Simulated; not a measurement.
# Bands by layer and vacuum level of the (001) face of hcp Re (6-atom slab), part 2 of 3

How far below the vacuum do the levels of the (001) face of hcp Re (6-atom slab) lie, and where along the normal do they sit? Spin–orbit coupling is left out of the bands unless a step names it.

DFT, PBEsol, plane-wave PAW, default files, scalar-relativistic.

So far, work function, upper face (eV): step 2 (relaxation) 5.00.

**3. Bands by layer (continued)**

A(k,E), top over k along the path and E. Zero: Fermi level.

Ten even steps from '_' (0.03 eV⁻¹) to '@' (4.07 eV⁻¹), each cell a mean:
```
________..::::....::::::::::::::::::--..__..............____
..........::----::::::------::::::--::____........::..__....
....________::----::::::::::::::::::..__........::::::......
......____..::==++==--......::----::..::::::::::....::::....
____..::::--::::==++==--::--==++**==----::::::::::::..::..__
..::::----::..::==************##**++++====--::....::::::--..
**++++--::::::::--++##@@@@@@##++------++==::::::::::::--==**
==--::----::::::----==######==----::::::....::::::....::--==
::----::::::::--::::==--::::==--::::::____________....::--::
......::------::::--::......::----::..____________..::::....
....::::::--::::--::__________..::--::..............::--::..
==------::------::______________..::::::......__......::--==
======----==--::__________________..::::::..........::--====
==--::::::::--..____________________....::::::::::::::----==
------::::::::::____________________................::--::--
..::--==--....::..______________..::--::::........::----::..
______..::....__::..____________::....::----::::::----..____
__________....____::..______..::..__....::--------::..______
____________..____..::......::..__......::::::::::..________
____________..______..::::::..______....____________________
______________..__________________....______________________
________________..________________..________________________
```
Columns: k along the path (Å⁻¹) from 0 to 3.59; rows upwards: E (eV) from -7.7 to 1.08.

A(k,E), middle over k along the path and E. Zero: Fermi level.

Ten even steps from '_' (0.03 eV⁻¹) to '@' (3.09 eV⁻¹), each cell a mean:
```
....____..::..::::::..::::::....::--==::......__............
........::----::------========----==--......................
--::..____..::--==----::..::----====....::::::::------::::--
------..__..--==++++--......--++++--::--========------------
__..------------++****++++++****++==------==----==::......__
__....--==::::::==####%%%%%%##**++==++====--::....::::....__
..::::----------==++%%@@@@@@%%**--::--====::::::..::::::::..
**================++**%%@@%%**++++------..::::::--::::::==**
******==============**++++++**++====--..________..::--==****
..::------::------==--::..::--====--::....________..::--::..
----------------==--..______..::--====--::........::--------
==++++==--======--..__________..::--------::::::::--::--====
++++==========--..________________::--::--------------==++++
##==::::::----..____________________..::::------------==++##
==++++==--::::::____________________................::----==
::--++**==::..::..______________..::----::........::------::
____..::==::....::..____________::::..::------::--====--..__
________..::......::..______..::......::::--========--______
__________..........--::..::--::__....::--========::________
____________::__......::----..__..__..::..........__________
____________....__..........__..__..::______________________
______________..____..........____....______________________
```
Columns: k along the path (Å⁻¹) from 0 to 3.59; rows upwards: E (eV) from -7.7 to 1.08.

Peaks of A(k,E) at the labelled points: for each region the eleven nearest the zero at most, each over 6 % of that point's highest, and the highest may be left out; weight and spread sum the levels within three half widths or 0.3 eV, so near peaks share levels. Peaks of the spectral function, the first 40 of 51 rows:

| point | weight on | E (eV) | A (1/eV) | weight near the peak | rms spread of levels (eV) |
| --- | --- | --- | --- | --- | --- |
| K | total | -4.16 | 6.469 | 8 | 0.358 |
| K | total | -3.62 | 5.698 | 7 | 0.323 |
| K | total | -2.08 | 6.852 | 8 | 0.273 |
| K | total | -1.56 | 7.351 | 8 | 0.273 |
| K | total | -0.08 | 3.543 | 2 | 0.012 |
| K | total | 0.7 | 2.015 | 1 | 0 |
| K | top | -4.4 | 1.711 | 1.824 | 0.248 |
| K | top | -4.14 | 1.895 | 2.784 | 0.398 |
| K | top | -3.62 | 2.242 | 2.277 | 0.286 |
| K | top | -2.06 | 1.857 | 2.899 | 0.255 |
| K | top | -1.56 | 3.338 | 2.899 | 0.255 |
| K | top | -0.08 | 0.894 | 0.479 | 0.011 |
| K | top | 0.7 | 0.641 | 0.32 | 0 |
| K | middle | -5.04 | 1.008 | 1.417 | 0.281 |
| K | middle | -4.16 | 2.689 | 2.43 | 0.214 |
| K | middle | -3.34 | 1.732 | 1.085 | 0.107 |
| K | middle | -2.1 | 3.157 | 2.2 | 0.127 |
| K | middle | -0.08 | 1.754 | 1.042 | 0.012 |
| K | middle | 0.7 | 0.733 | 0.361 | 0 |
| Γ | total | -6.62 | 3.873 | 3 | 0.124 |
| Γ | total | -1.68 | 12.65 | 14 | 0.281 |
| Γ | total | 0.6 | 4.957 | 4 | 0.183 |
| Γ | top | -6.62 | 1.381 | 1.033 | 0.117 |
| Γ | top | -1.68 | 4.427 | 4.946 | 0.262 |
| Γ | top | 0.62 | 1.524 | 1.357 | 0.206 |
| Γ | middle | -6.64 | 1.114 | 0.935 | 0.135 |
| Γ | middle | -1.7 | 3.8 | 3.636 | 0.268 |
| Γ | middle | -1.12 | 2.689 | 4.213 | 0.342 |
| Γ | middle | -0.9 | 2.754 | 2.696 | 0.234 |
| Γ | middle | 0.6 | 1.909 | 1.28 | 0.113 |
| M | total | -3.74 | 2.367 | 2 | 0.222 |
| M | total | -3.04 | 2.025 | 1 | 0 |
| M | total | -1.8 | 3.559 | 3 | 0.229 |
| M | total | -1.34 | 2.601 | 4 | 0.423 |
| M | total | -0.64 | 3.497 | 4 | 0.259 |
| M | total | -0.2 | 3.853 | 5 | 0.386 |
| M | total | 0.32 | 2.387 | 3 | 0.252 |
| M | top | -3.74 | 0.582 | 0.391 | 0.221 |
| M | top | -3.04 | 0.757 | 0.395 | 0 |
| M | top | -1.8 | 1.199 | 1.11 | 0.241 |

The DOS has structure finer than the step of the table below, so its rows give means over 0.5 eV, whole bins alone (the curve runs from -11.4 to 0.825 eV). Peaks (eV: height): total -5.28: 7.07, -3.77: 6.88, -3.08: 6.92, -1.27: 11.2; Re 5d -5.17: 5.83, -3.77: 6.43, -3.08: 6.16, -1.38: 10.2; Re 6s -8.07: 0.613, -7.47: 0.902, -6.08: 1.54, -0.88: 0.626; Re 6p* -3.08: 0.233, -0.88: 0.434, -0.28: 0.512.

* holds the states left over by the projection beside any projected weight of its own. Table of DOS by E, zero at the Fermi level; means over each step; values in states/eV/cell:

```csv
E (eV),total,Re 5d,Re 6s,Re 6p*
-10.5,0,0,0,0
-10.0,0.00176,0,0.00175,1.2e-5
-9.5,0.114,2.5e-4,0.113,0.00107
-9.0,0.248,0.00246,0.241,0.00418
-8.5,0.375,0.00803,0.359,0.00871
-8.0,0.490,0.0235,0.453,0.0142
-7.5,0.748,0.0696,0.655,0.0242
-7.0,0.913,0.165,0.718,0.0302
-6.5,2.38,1.21,1.12,0.0479
-6.0,4.22,2.83,1.33,0.0709
-5.5,5.71,4.48,1.14,0.0911
-5.0,5.85,4.94,0.810,0.103
-4.5,4.56,4.08,0.378,0.103
-4.0,5.69,5.27,0.277,0.139
-3.5,6.09,5.53,0.387,0.173
-3.0,5.34,4.78,0.395,0.168
-2.5,4.96,4.53,0.305,0.125
-2.0,7.15,6.55,0.387,0.211
-1.5,9.06,8.34,0.438,0.286
-1.0,9.73,8.71,0.608,0.409
-0.5,7.38,6.49,0.486,0.401
0.0,4.77,4.03,0.338,0.398
0.5,4.27,3.66,0.265,0.345
```

This run's widths, added to any smearing of the DOS itself: Gaussian 0.45 eV, Lorentzian 0.05 eV plus 0.08 an eV of depth. Intensity against binding energy, zero at the Fermi level; values in % of the maximum within 13 eV:

| binding energy (eV) | 21.2 eV | 40.8 eV | 1486.7 eV | 5414.7 eV |
| --- | --- | --- | --- | --- |
| -1 | 1.48 | 1.39 | 1.51 | 1.53 |
| 0 | 31.8 | 29.5 | 32.5 | 32.9 |
| 1 | 95.2 | 93.9 | 95.7 | 95.9 |
| 2 | 69.7 | 64.6 | 71.0 | 71.3 |
| 3 | 52.2 | 47.5 | 53.6 | 54.1 |
| 4 | 54.0 | 48.8 | 55.5 | 55.9 |
| 5 | 46.9 | 42.3 | 48.9 | 50.3 |
| 6 | 28.3 | 24.7 | 30.8 | 33.2 |
| 7 | 6.36 | 5.53 | 7.71 | 9.41 |
| 8 | 1.95 | 1.72 | 2.72 | 3.77 |
| 9 | 0.942 | 0.837 | 1.36 | 1.93 |
| 10 | 0.566 | 0.506 | 0.691 | 0.854 |
| 11 | 0.390 | 0.350 | 0.440 | 0.499 |

Maxima picked by a test of local sharpness, so broad peaks and shoulders can be missing; peaks within 0.45 eV of a curve's cut are left out. Valence peaks, by row:

```
photon energy (eV)  binding energy (eV)  height (% of the maximum within 13 eV)  main shell  its share (%)
              21.2                  5.1                                   47.18       Re 5d          99.74
              21.2                 3.65                                   57.68       Re 5d           99.8
              21.2                  1.2                                     100       Re 5d          99.76
              40.8                  5.1                                   42.48       Re 5d          99.82
              40.8                  3.6                                   52.16       Re 5d          99.88
              40.8                 1.25                                     100       Re 5d          99.88
              1487                  5.1                                   49.34       Re 5d          96.94
              1487                 3.65                                   59.27       Re 5d          98.71
              1487                  1.2                                     100       Re 5d          98.79
              5415                 5.15                                   50.93       Re 5d          92.81
              5415                 3.65                                   59.72       Re 5d          97.04
              5415                  1.2                                     100       Re 5d          97.21
```

From the Fermi level. Planar mean, electrostatic potential against z:

| z (Å) | planar mean, electrostatic potential (eV) |
| --- | --- |
| 0.0 | 5.01 |
| 0.5 | 5.01 |
| 1.0 | 5.01 |
| 1.5 | 5.01 |
| 2.0 | 5.01 |
| 2.5 | 5.01 |
| 3.0 | 5.01 |
| 3.5 | 5.01 |
| 4.0 | 4.98 |
| 4.5 | 4.91 |
| 5.0 | 4.64 |
| 5.5 | 3.66 |
| 6.0 | 0.274 |
| 6.5 | -12.0 |
| 7.0 | -23.7 |
| 7.5 | -18.0 |
| 8.0 | -4.57 |
| 8.5 | -9.91 |
| 9.0 | -23.0 |
| 9.5 | -20.3 |
| 10.0 | -5.48 |
| 10.5 | -2.82 |
| 11.0 | -16.6 |
| 11.5 | -24.1 |
| 12.0 | -13.9 |
| 12.5 | -2.24 |
| 13.0 | -9.18 |
| 13.5 | -22.7 |
| 14.0 | -20.4 |
| 14.5 | -5.63 |
| 15.0 | -2.78 |
| 15.5 | -16.4 |
| 16.0 | -24.2 |
| 16.5 | -14.5 |
| 17.0 | -3.70 |
| 17.5 | -13.7 |
| 18.0 | -24.0 |
| 18.5 | -16.6 |
| 19.0 | -1.88 |
| 19.5 | 3.06 |
| 20.0 | 4.47 |
| 20.5 | 4.86 |
| 21.0 | 4.97 |
| 21.5 | 5.00 |
| 22.0 | 5.01 |
| 22.5 | 5.01 |
| 23.0 | 5.01 |
| 23.5 | 5.01 |
| 24.0 | 5.01 |
| 24.5 | 5.01 |
| 25.0 | 5.01 |

Shapes are the site's partial DOS without matrix elements, which overweights lines from ligand s bands. The intensity, Re L-beta5 by emission energy less the core level's binding energy, zero at the Fermi level; read off at these points:

emission energy less the core level's binding energy (eV), intensity, Re L-beta5 (% of the unpolarised maximum) and a bar from the least value:
```
   -11.25       13.6 
   -11.00       14.5 
   -10.75       15.4 #
   -10.50       16.4 #
   -10.25       17.5 #
   -10.00       18.8 ##
    -9.75       20.1 ##
    -9.50       21.6 ###
    -9.25       23.2 ###
    -9.00       25.0 ####
    -8.75       27.0 #####
    -8.50       29.2 #####
    -8.25       31.6 ######
    -8.00       34.3 #######
    -7.75       37.1 ########
    -7.50       40.3 #########
    -7.25       43.6 ##########
    -7.00       47.1 ############
    -6.75       50.8 #############
    -6.50       54.7 ##############
    -6.25       58.7 ################
    -6.00       62.7 #################
    -5.75       66.6 ##################
    -5.50       70.6 ####################
    -5.25       74.3 #####################
    -5.00       77.9 ######################
    -4.75       81.3 ########################
    -4.50       84.5 #########################
    -4.25       87.5 ##########################
    -4.00       90.1 ###########################
    -3.75       92.5 ###########################
    -3.50       94.6 ############################
    -3.25       96.4 #############################
    -3.00       97.9 #############################
    -2.75       99.0 ##############################
    -2.50       99.7 ##############################
    -2.25      100.0 ##############################
    -2.00       99.7 ##############################
    -1.75       98.8 ##############################
    -1.50       97.3 #############################
    -1.25       95.0 ############################
    -1.00       92.1 ###########################
    -0.75       88.4 ##########################
    -0.50       84.2 #########################
    -0.25       79.5 #######################
     0.00       74.5 #####################
     0.25       69.4 ###################
     0.50       64.2 ##################
     0.75       59.1 ################
     1.00       54.2 ##############
     1.25       49.7 #############
```

Recipe: projected DOS times atomic cross section and asymmetry factor (unpolarised light, 54.7° from the beam), occupied states only, Fermi edge at 300 K, a Lorentzian width of 0.05 eV growing by 0.08 eV per eV of binding energy, and a resolution of 0.45 eV. Each atom is damped by exp[−depth/(λ cos θ)], θ = 45° from the normal, λ from the universal curve. Curves are cut 10 eV under the photon energy, above any shell that the free atom's threshold puts out of reach, or at the lower edge of the window: 11.2 eV at 21.2 eV, 11.4 eV at 40.8 eV, 11.4 eV at 1486.7 eV and 11.4 eV at 5414.7 eV. A star in tables and legends marks shells that hold the states left over by the projection (2.1 % of the filled ones), a stand-in for orbitals that the files don't project on. Matrix elements of the solid and inelastic losses aren't modelled, nor non-dipole terms, which matter above 3 keV.

How the area divides among the shells (%):

```csv
shell,21.2 eV,40.8 eV,1486.7 eV,5414.7 eV
Re 6s,0.1,0.1,2.3,5.4
Re 5d,99.7,99.8,97.5,94.2
```

Regions along c: top from 14.8 to 22.1 Å, middle from 10.3 to 14.8 Å.

States with weight above 0.08 nearest the zero at K of the zone, within the window kept, -7.9 to 1.1 eV (levels that the program groups as degenerate share a row):

```
E (eV)  weight, total  weight, top  weight, middle
 -3.47           1.00         0.34            0.33
 -3.30           1.00         0.16            0.68
 -2.15           2.00         0.47            1.06
 -2.03           2.00         0.48            1.04
 -1.58           1.00         0.47            0.05
 -1.55           1.00         0.48            0.04
 -1.54           2.00         1.00            0.01
 -0.09           1.00         0.15            0.71
 -0.06           1.00         0.33            0.33
  0.71           1.00         0.32            0.36
```

States with weight above 0.08 nearest the zero at Γ of the zone, within the window kept, -7.9 to 1.1 eV (levels that the program groups as degenerate share a row):

```
E (eV)  weight, total  weight, top  weight, middle
 -1.69           2.00         0.29            1.42
 -1.50           1.00         0.49            0.02
 -1.48           1.00         0.41            0.17
 -1.43           2.00         0.76            0.48
 -1.20           1.00         0.30            0.40
 -1.10           2.00         0.77            0.47
 -0.86           2.00         0.41            1.17
  0.30           1.00         0.46            0.07
  0.59           2.00         0.50            0.99
  0.81           1.00         0.39            0.22
```

States with weight above 0.08 nearest the zero at M of the zone, within the window kept, -7.9 to 1.1 eV (levels that the program groups as degenerate share a row):

```
E (eV)  weight, total  weight, top  weight, middle
 -3.73           1.00         0.22            0.57
 -3.03           1.00         0.40            0.21
 -1.85           1.00         0.38            0.25
 -1.75           1.00         0.28            0.44
 -1.32           1.00         0.45            0.10
 -0.78           1.00         0.40            0.20
 -0.59           1.00         0.21            0.57
 -0.25           1.00         0.26            0.48
 -0.13           1.00         0.34            0.33
  0.34           1.00         0.33            0.34
```

The largest force component on a free atom is 0.027 eV/Å, so the atoms are at rest for these settings too. At the Fermi level the DOS is 4.18 states/eV a cell, and on the broadened curves Re 5d holds 85 % of the total there.

The run (SCF, states at listed k-points and DOS, PBEsol, Re, 6 atoms, k-mesh 18×18×1, cutoff 420 eV) took 12 s on 4 threads of Intel Xeon at 2.80GHz (Skylake/Cascade Lake), shared host.

[end of part 2 of 3]

[Logs are printed without paths, hosts, clocks, repeated set-up lines and the standing remarks that a program may print on its own settings, such as how far it seeks lower states.]

[Hosts, paths, dates, database ids (printed as entryN), source tags and the programs' standing remarks are cut or masked in the printed files.]

[Maps of the electrostatic potential energy from the program leave out the sawtooth potential of an applied field or a dipole correction, so their vacuum need not be flat; work functions include it.]
